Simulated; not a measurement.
## Magnetic state of FeCo3 from several starts

A self-consistent run ends on one state, which hangs on the start. Several orders of FeCo3 are therefore started and their energies compared.

Method: PBE; plane-wave spin-polarised DFT, collinear, default PAW files, self-consistent single point.

Most raw output is cut from this account.

In doubt: warnings of the run leave room for a lower electronic state (step 4), so energies may not be the lowest and differences between runs may mislead.

### Step 1. The structure

It takes space group Pm-3m (No. 221, cubic). The conventional cell has a = 3.536 Å, b = 3.536 Å, c = 3.536 Å, α = 90.00°, β = 90.00°, γ = 90.00°. Fe has 12 Co at 2.50 Å nearest. Co has 8 Co at 2.50 Å and 4 Fe at 2.50 Å nearest. Farther neighbours are not listed.

### Step 2. Run 1 (ferro ++++)

The first start has every moment pointing the same way.

input.yaml

```yaml
crystal:
  lattice:
    - [3.53570262, 0.0, 0.0]
    - [0.0, 3.53570262, 0.0]
    - [0.0, 0.0, 3.53570262]
  atoms:
    - { symbol: Fe, position: [0.0, 0.0, 0.0], spin: 2.8 }
    - { symbol: Co, position: [0.5, 0.5, 0.0], spin: 2.0 }
    - { symbol: Co, position: [0.5, 0.0, 0.5], spin: 2.0 }
    - { symbol: Co, position: [0.0, 0.5, 0.5], spin: 2.0 }
magnetization:
  spin_polarized: true
kpoints:
  mp_grid: { grid: [12, 12, 12] }
hamiltonian:
  xc: pbe
scf:
  occupations: { method: fermi_dirac, width: 0.1 }
checkpoint:
  write: ground.run
  compress: false
  write_wavefunctions: false
  write_every: 100000
```

On the command line:

```sh
dft run input.yaml --threads 2 --pin off --max-ram 5120MiB --backend cpu --events-out ev --progress --plain --runs-dir out
```

Elapsed: 12 s, on 2 threads of Arm Neoverse V2, shared host; peak memory 0.58 GiB; 24 s of CPU time.

Site moment by atom:

| atom | site moment (μB) |
| --- | --- |
| Fe1 | 2.60 |
| Co2 | 1.66 |
| Co3 | 1.66 |
| Co4 | 1.66 |

The run ends ferromagnetic, with moments up to 2.60 μB.

### Step 3. Order 2, typed as ferri +−−−

Now an order with opposed moments, at the same cutoff and smearing.

input.yaml, the sections that differ from step 2:

```yaml
crystal:
  lattice:
    - [3.53570262, 0.0, 0.0]
    - [0.0, 3.53570262, 0.0]
    - [0.0, 0.0, 3.53570262]
  atoms:
    - { symbol: Fe, position: [0.0, 0.0, 0.0], spin: 2.8 }
    - { symbol: Co, position: [0.5, 0.5, 0.0], spin: -2.0 }
    - { symbol: Co, position: [0.5, 0.0, 0.5], spin: -2.0 }
    - { symbol: Co, position: [0.0, 0.5, 0.5], spin: -2.0 }
# magnetization, kpoints, hamiltonian, scf, checkpoint: as in step 2
```

The job ended after 17 s (2 threads; peak memory 0.59 GiB; 33 s of CPU time).

Site moment by atom:

| atom | site moment (μB) |
| --- | --- |
| Fe1 | 2.60 |
| Co2 | 1.66 |
| Co3 | 1.66 |
| Co4 | 1.66 |

The run ends ferromagnetic, with moments up to 2.60 μB; some typed moments turned over.

### Step 4. Start 3: antiferro q=(0,0,1/2) +−−++−+−

Wavevectors q are in fractions of the reciprocal vectors of the first cell as typed.

The cell is doubled to 8 atoms to hold this order.

input.yaml, the sections that differ from step 3:

```yaml
crystal:
  lattice:
    - [3.53570262, 0.0, 0.0]
    - [0.0, 3.53570262, 0.0]
    - [0.0, 0.0, 7.07140524]
  atoms:
    - { symbol: Fe, position: [0.0, 0.0, 0.0], spin: 2.8 }
    - { symbol: Fe, position: [0.0, 0.0, 0.5], spin: -2.8 }
    - { symbol: Co, position: [0.5, 0.5, 0.0], spin: -2.0 }
    - { symbol: Co, position: [0.5, 0.5, 0.5], spin: 2.0 }
    - { symbol: Co, position: [0.5, 0.0, 0.25], spin: 2.0 }
    - { symbol: Co, position: [0.5, 0.0, 0.75], spin: -2.0 }
    - { symbol: Co, position: [0.0, 0.5, 0.25], spin: 2.0 }
    - { symbol: Co, position: [0.0, 0.5, 0.75], spin: -2.0 }
kpoints:
  mp_grid: { grid: [12, 12, 6] }
# magnetization, hamiltonian, scf, checkpoint: as in step 3
```

The job ended after 4.6 min (2 threads; peak memory 1.5 GiB).

Site moment by atom:

| atom | site moment (μB) |
| --- | --- |
| Fe1 | -2.60 |
| Fe2 | -2.60 |
| Co3 | -1.66 |
| Co4 | -1.66 |
| Co5 | -1.66 |
| Co6 | -1.66 |
| Co7 | -1.66 |
| Co8 | -1.66 |

The run ends ferromagnetic, with moments up to 2.60 μB; some typed moments turned over.

### Step 5. Start 4: antiferro q=(0,0,1/2) +−−++−−+

The cell is doubled to 8 atoms to hold this order.

input.yaml, as its differences from that of step 4:

```diff
@@ -12,4 +12,4 @@
     - { symbol: Co, position: [0.5, 0.0, 0.75], spin: -2.0 }
-    - { symbol: Co, position: [0.0, 0.5, 0.25], spin: 2.0 }
-    - { symbol: Co, position: [0.0, 0.5, 0.75], spin: -2.0 }
+    - { symbol: Co, position: [0.0, 0.5, 0.25], spin: -2.0 }
+    - { symbol: Co, position: [0.0, 0.5, 0.75], spin: 2.0 }
 magnetization:
```

The job ended after 4.9 min (2 threads; peak memory 2.1 GiB).

The run was cut off at the time limit after its SCF loop had closed; no result of it is taken.

### Step 6. Order 5, typed as antiferro q=(0,1/2,1/2) +−+−+−+−

The density is converged from the given moments; the state reached depends on that start.

The cell is doubled to 8 atoms to hold this order.

This run holds the same structure in another cell (b 3.536 → 7.071 Å, c 7.071 → 5.000 Å, α 90.0 → 45.0°).

input.yaml, the sections that differ from step 5:

```yaml
crystal:
  lattice:
    - [3.53570262, 0.0, 0.0]
    - [0.0, 7.07140524, 0.0]
    - [0.0, 3.53570262, 3.53570262]
  atoms:
    - { symbol: Fe, position: [0.0, 0.0, 0.0], spin: 2.8 }
    - { symbol: Fe, position: [0.0, 0.5, 0.0], spin: -2.8 }
    - { symbol: Co, position: [0.5, 0.25, 0.0], spin: 2.0 }
    - { symbol: Co, position: [0.5, 0.75, 0.0], spin: -2.0 }
    - { symbol: Co, position: [0.5, 0.75, 0.5], spin: 2.0 }
    - { symbol: Co, position: [0.5, 0.25, 0.5], spin: -2.0 }
    - { symbol: Co, position: [0.0, 0.0, 0.5], spin: 2.0 }
    - { symbol: Co, position: [0.0, 0.5, 0.5], spin: -2.0 }
kpoints:
  mp_grid: { grid: [12, 6, 12] }
# magnetization, hamiltonian, scf, checkpoint: as in step 5
```

It took 4.7 min on 2 threads; peak memory 2.1 GiB; 9.2 min of CPU time.

The run ends antiferromagnetic, with moments up to 2.39 μB, 119 meV an atom above the first run in free energy.

### Step 7. Energies of the orders

Lowest of the starts tried; no proof of the ground state; «order kept» is no where a typed moment turned over or fell under 0.15 μB. Ranking, by row:

| typed order | final state | order kept | energy over the lowest (meV an atom) | energy (meV a magnetic atom) | largest moment (μB) | net moment (μB a cell) | atoms |
| --- | --- | --- | --- | --- | --- | --- | --- |
| ferri +--- | ferromagnetic | no | 0 | 0 | 2.599 | 7.353 | 4 |
| ferro ++++ | ferromagnetic | yes | 0 | 0 | 2.6 | 7.353 | 4 |
| antiferro q=(0,0,1/2) +--++-+- | ferromagnetic | no | 0 | 0 | 2.6 | -14.71 | 8 |
| antiferro q=(0,1/2,1/2) +-+-+-+- | antiferromagnetic | yes | 119.4 | 119.4 | 2.388 | 0 | 8 |

### Step 8. Outcome

| Quantity | Value |
| --- | --- |
| lowest state found | ferromagnetic (typed ferri +−−−) |
| largest site moment in that state | 2.60 μB |
| net moment a cell in that state | 7.35 μB |
| next state | antiferromagnetic, 119 meV a magnetic atom higher |

In words: Of the runs that finished, the ferromagnetic state from the start «ferri +−−−» lies lowest, with moments up to 2.60 μB, 119 meV a magnetic atom below the next, an antiferromagnetic state. 2 of 4 starts lost or turned typed moments, so their energies belong to the state reached, not the one typed. Not in the ranking, since the run did not finish: «antiferro q=(0,0,1/2) +−−++−−+».

What this leaves open: Only free energies at a smearing of 0.1 eV are compared; with states at the Fermi level the differences shift at zero width. Only 2 distinct collinear end states were compared; further patterns, canted and longer-period orders are not in the ranking. The cell is a computed entry of a database, at its computed volume; whether it is the phase that this substance takes at low temperature was not checked, so the results belong to this structure alone.

[Logs and program files are shortened in this print: banners, set-up blocks, solver, clock and traceback lines can be left out without a mark of their own.]

[Logs are printed without paths, hosts, clocks, repeated set-up lines and the standing remarks that a program may print on its own settings, such as how far it seeks lower states.]

[Hosts, paths, dates, database ids (printed as entryN), source tags and the programs' standing remarks are cut or masked in the printed files.]

[Where a cell is said to come from a database of computed structures, the database is the Materials Project.]
